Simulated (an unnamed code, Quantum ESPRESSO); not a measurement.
# Quantum ESPRESSO and the unnamed code on the carriers of LaN, part 2 of 5

How far can the band-edge numbers of LaN be trusted? Compute them twice, with different programs.

Quantum ESPRESSO 7.5 and the unnamed code; DFT LDA, scalar-relativistic, plane waves, GBRV ultrasoft pseudopotentials (the session's first sound run).

So far. Step 2 (Ground state, Quantum ESPRESSO): At this level the gap is 1.18 eV on the k-mesh of the self-consistent run, which can miss the band edges.

## Step 3: Bands over the whole zone, Quantum ESPRESSO

A mesh of 14×14×16 points at fixed density shows where the extrema lie and feeds the interpolation.

Input file nscf.in:

```
&control
  verbosity = 'high'
   calculation = 'nscf'
   prefix = 'x'
   outdir = './tmp'
   pseudo_dir = './pseudo'
/
&system
  nbnd = 26
   ibrav = 0
   nat = 4
   ntyp = 2
   ecutwfc = 45.0
   ecutrho = 270.0
   occupations = 'fixed'
/
&electrons
  diago_full_acc = .true.
  diago_thr_init = 1.0d-9
   conv_thr = 1.0d-12
   mixing_beta = 0.7
   electron_maxstep = 100
/
ATOMIC_SPECIES
 La    138.9055  La.upf
 N      14.0070  N.upf
CELL_PARAMETERS angstrom
     4.359285143    0.000000000    0.000000000
     0.000000000    4.359285143    0.000000000
     0.000000000    0.000000000    3.550002378
ATOMIC_POSITIONS crystal
 La     0.500000000   0.000000000   0.284665399
 La     0.000000000   0.500000000   0.715334601
 N      0.500000000   0.500000000   0.000000000
 N      0.000000000   0.000000000   0.000000000
K_POINTS automatic
 14 14 16 0 0 0
```

Run with:

```
OMP_NUM_THREADS=1 mpirun -n 4 pw.x -nk 4 -in nscf.in > nscf.out
```

Log:

```text
[banner, memory and clock lines left out]
Program PWSCF v.7.5

     Atomic positions and unit cell read from directory:
     ./tmp/x.save/

     Message from routine setup:
     using ibrav=0 with symmetry is DISCOURAGED, use correct ibrav instead

     G-vector sticks info

     bravais-lattice index     =            0
     lattice parameter (alat)  =       8.2379  a.u.
     unit-cell volume          =     455.2561 (a.u.)^3
     number of atoms/cell      =            4
     number of atomic types    =            2
     number of electrons       =        32.00
     number of Kohn-Sham states=           26
     kinetic-energy cutoff     =      45.0000  Ry
     charge density cutoff     =     270.0000  Ry
     Exchange-correlation= SLA  PZ   NOGX NOGC
                           (   1   1   0   0   0   0   0)

     celldm(1)=   8.237855  celldm(2)=   0.000000  celldm(3)=   0.000000
     celldm(4)=   0.000000  celldm(5)=   0.000000  celldm(6)=   0.000000

     crystal axes: (cart. coord. in units of alat)
               a(1) = (   1.000000   0.000000   0.000000 )
               a(2) = (   0.000000   1.000000   0.000000 )
               a(3) = (   0.000000   0.000000   0.814354 )

     reciprocal axes: (cart. coord. in units 2 pi/alat)
               b(1) = (  1.000000  0.000000  0.000000 )
               b(2) = (  0.000000  1.000000  0.000000 )
               b(3) = (  0.000000  0.000000  1.227967 )

     PseudoPot. # 1 for La read from file:
     ./pseudo/La.upf
     Pseudo is Ultrasoft + core correction, Zval = 11.0
     Using radial grid of  995 points,  8 beta functions with:
                l(1) =   0
                l(2) =   0
                l(3) =   1
                l(4) =   1
                l(5) =   2
                l(6) =   2
                l(7) =   3
                l(8) =   3
     Q(r) pseudized with  8 coefficients,  rinner =    1.700   1.700   1.700
                                                       1.700   1.700   1.700
                                                       1.700

     PseudoPot. # 2 for N  read from file:
     ./pseudo/N.upf
     Pseudo is Ultrasoft + core correction, Zval =  5.0
     Using radial grid of  729 points,  4 beta functions with:
                l(1) =   0
                l(2) =   0
                l(3) =   1
                l(4) =   1
     Q(r) pseudized with  8 coefficients,  rinner =    0.900   0.900   0.900

     atomic species   valence    mass     pseudopotential
     La               11.00   138.90550     La( 1.00)
     N                 5.00    14.00700     N ( 1.00)

     16 Sym. Ops., with inversion, found ( 8 have fractional translation)

   Cartesian axes

     site n.     atom                  positions (alat units)
         1        La     tau(   1) = (   0.5000000   0.0000000   0.2318185  )
         2        La     tau(   2) = (   0.0000000   0.5000000   0.5825358  )
         3        N      tau(   3) = (   0.5000000   0.5000000   0.0000000  )
         4        N      tau(   4) = (   0.0000000   0.0000000   0.0000000  )

   Crystallographic axes

     site n.     atom                  positions (cryst. coord.)
         1        La     tau(   1) = (  0.5000000  0.0000000  0.2846654  )
         2        La     tau(   2) = (  0.0000000  0.5000000  0.7153346  )
         3        N      tau(   3) = (  0.5000000  0.5000000  0.0000000  )
         4        N      tau(   4) = (  0.0000000  0.0000000  0.0000000  )

     number of k points=   324
                       cart. coord. in units 2pi/alat
        k(    1) = (   0.0000000   0.0000000   0.0000000), wk =   0.0006378
        k(    2) = (   0.0000000   0.0000000   0.0767479), wk =   0.0012755
        k(    3) = (   0.0000000   0.0000000   0.1534959), wk =   0.0012755
        k(    4) = (   0.0000000   0.0000000   0.2302438), wk =   0.0012755
        k(    5) = (   0.0000000   0.0000000   0.3069917), wk =   0.0012755
        k(    6) = (   0.0000000   0.0000000   0.3837396), wk =   0.0012755
        [...]

                       cryst. coord.
        k(    1) = (   0.0000000   0.0000000   0.0000000), wk =   0.0006378
        k(    2) = (   0.0000000   0.0000000   0.0625000), wk =   0.0012755
        k(    3) = (   0.0000000   0.0000000   0.1250000), wk =   0.0012755
        k(    4) = (   0.0000000   0.0000000   0.1875000), wk =   0.0012755
        k(    5) = (   0.0000000   0.0000000   0.2500000), wk =   0.0012755
        k(    6) = (   0.0000000   0.0000000   0.3125000), wk =   0.0012755
        [...]

     Dense  grid:    34155 G-vectors     FFT dimensions: (  48,  48,  36)

     Smooth grid:    18601 G-vectors     FFT dimensions: (  36,  36,  30)

     Check: negative core charge=   -0.000002

     The potential is recalculated from file :
     ./tmp/x.save/charge-density

     negative rho (up, down):  1.027E-01 0.000E+00
     Starting wfcs are   48 randomized atomic wfcs

     Band Structure Calculation
     Davidson diagonalization with overlap

     Computing kpt #:     1  of    81 on this pool

     Computing kpt #:     2  of    81 on this pool

     Computing kpt #:     3  of    81 on this pool

     Computing kpt #:     4  of    81 on this pool

     Computing kpt #:     5  of    81 on this pool

     Computing kpt #:     6  of    81 on this pool

     Computing kpt #:     7  of    81 on this pool

     Computing kpt #:     8  of    81 on this pool

     Computing kpt #:     9  of    81 on this pool

     Computing kpt #:    10  of    81 on this pool

     Computing kpt #:    11  of    81 on this pool

     Computing kpt #:    12  of    81 on this pool

     Computing kpt #:    13  of    81 on this pool
     c_bands:  1 eigenvalues not converged

     Computing kpt #:    14  of    81 on this pool
     c_bands:  1 eigenvalues not converged

     Computing kpt #:    15  of    81 on this pool
     c_bands:  1 eigenvalues not converged

     Computing kpt #:    16  of    81 on this pool

[...]
c_bands:  1 eigenvalues not converged

[...]
c_bands:  1 eigenvalues not converged

[...]
c_bands:  1 eigenvalues not converged

[...]
c_bands:  1 eigenvalues not converged

[...]
c_bands:  1 eigenvalues not converged

[...]
c_bands:  1 eigenvalues not converged

[...]
c_bands:  1 eigenvalues not converged

[...]
c_bands:  1 eigenvalues not converged

[...]
c_bands:  1 eigenvalues not converged

[...]
c_bands:  1 eigenvalues not converged

[...]
c_bands:  1 eigenvalues not converged

[...]
c_bands:  1 eigenvalues not converged

[...]
c_bands:  1 eigenvalues not converged

[...]
c_bands:  2 eigenvalues not converged

[...]
c_bands:  1 eigenvalues not converged

[...]
c_bands:  1 eigenvalues not converged

[...]
c_bands:  1 eigenvalues not converged

[...]
c_bands:  1 eigenvalues not converged

[...]
c_bands:  1 eigenvalues not converged

[...]
c_bands:  1 eigenvalues not converged

[...]
Computing kpt #:    74  of    81 on this pool

     Computing kpt #:    75  of    81 on this pool

     Computing kpt #:    76  of    81 on this pool

     Computing kpt #:    77  of    81 on this pool

     Computing kpt #:    78  of    81 on this pool

     Computing kpt #:    79  of    81 on this pool

     Computing kpt #:    80  of    81 on this pool
     c_bands:  1 eigenvalues not converged

     Computing kpt #:    81  of    81 on this pool

     ethr =  1.00E-09,  avg # of iterations = 72.3

     End of band structure calculation

          k = 0.0000 0.0000 0.0000 (  2303 PWs)   bands (ev):

   -18.1688 -17.5877  -2.5529  -2.5529  -2.0334  -0.9432  -0.9432  -0.7334
     1.0012   1.9224  10.1705  12.0534  12.0534  12.1285  13.0498  13.0498
    14.4836  15.5998  15.8353  16.3885  16.8034  16.8034  16.9837  17.1036
    17.1077  17.1077

          k = 0.0000 0.0000 0.0767 (  2311 PWs)   bands (ev):

   -18.1592 -17.5879  -2.5344  -2.5344  -2.0896  -0.9520  -0.9520  -0.8057
     1.0129   1.9772  10.2160  11.9776  11.9776  11.9902  13.0177  13.0177
    14.5119  15.6887  15.9573  16.2325  16.8305  16.8305  17.0880  17.1250
    17.1250  17.2205

          k = 0.0000 0.0000 0.1535 (  2327 PWs)   bands (ev):

   -18.1312 -17.5892  -2.4799  -2.4799  -2.2442  -1.0002  -0.9789  -0.9789
     1.0467   2.1210  10.3232  11.6404  11.7844  11.7844  12.9092  12.9092
    14.5956  15.7616  16.2505  16.2893  16.9076  16.9076  17.0415  17.1738
    17.1738  17.5867

          k = 0.0000 0.0000 0.2302 (  2334 PWs)   bands (ev):

   -18.0871 -17.5930  -2.4616  -2.3922  -2.3922  -1.2676  -1.0255  -1.0255
     1.0983   2.3119  10.4208  11.1969  11.5400  11.5400  12.7175  12.7175
    14.7312  15.7707  16.5817  16.7125  16.9648  17.0189  17.0189  17.2477
    17.2477  17.7541

     [... levels at further points cut ...]
          k =-0.5000-0.5000-0.6140 (  2328 PWs)   bands (ev):

   -17.7088 -17.7088  -2.7898  -2.7898  -2.4379  -2.4379  -2.1449  -2.1449
     3.6872   3.6872  11.6978  11.6978  12.0206  12.0206  12.0973  12.0973
    16.1624  16.1624  16.2831  16.2831  16.9883  16.9883  17.2041  17.2041
    17.6095  17.6095

     highest occupied, lowest unoccupied level (ev):    13.3108   14.4836

     XML data file, pseudopotentials, collected wavefunctions
```

This step gave:

* gap on the band mesh: 1.173 eV

(Continued in part 3 of 5.)

[Launcher and loader lines and one remark on files are left out of these logs.]

[Logs are printed without paths, hosts, clocks, repeated set-up lines and the standing remarks that a program may print on its own settings, such as how far it seeks lower states.]

[Hosts, paths, dates, database ids (printed as entryN), source tags and the programs' standing remarks are cut or masked in the printed files.]
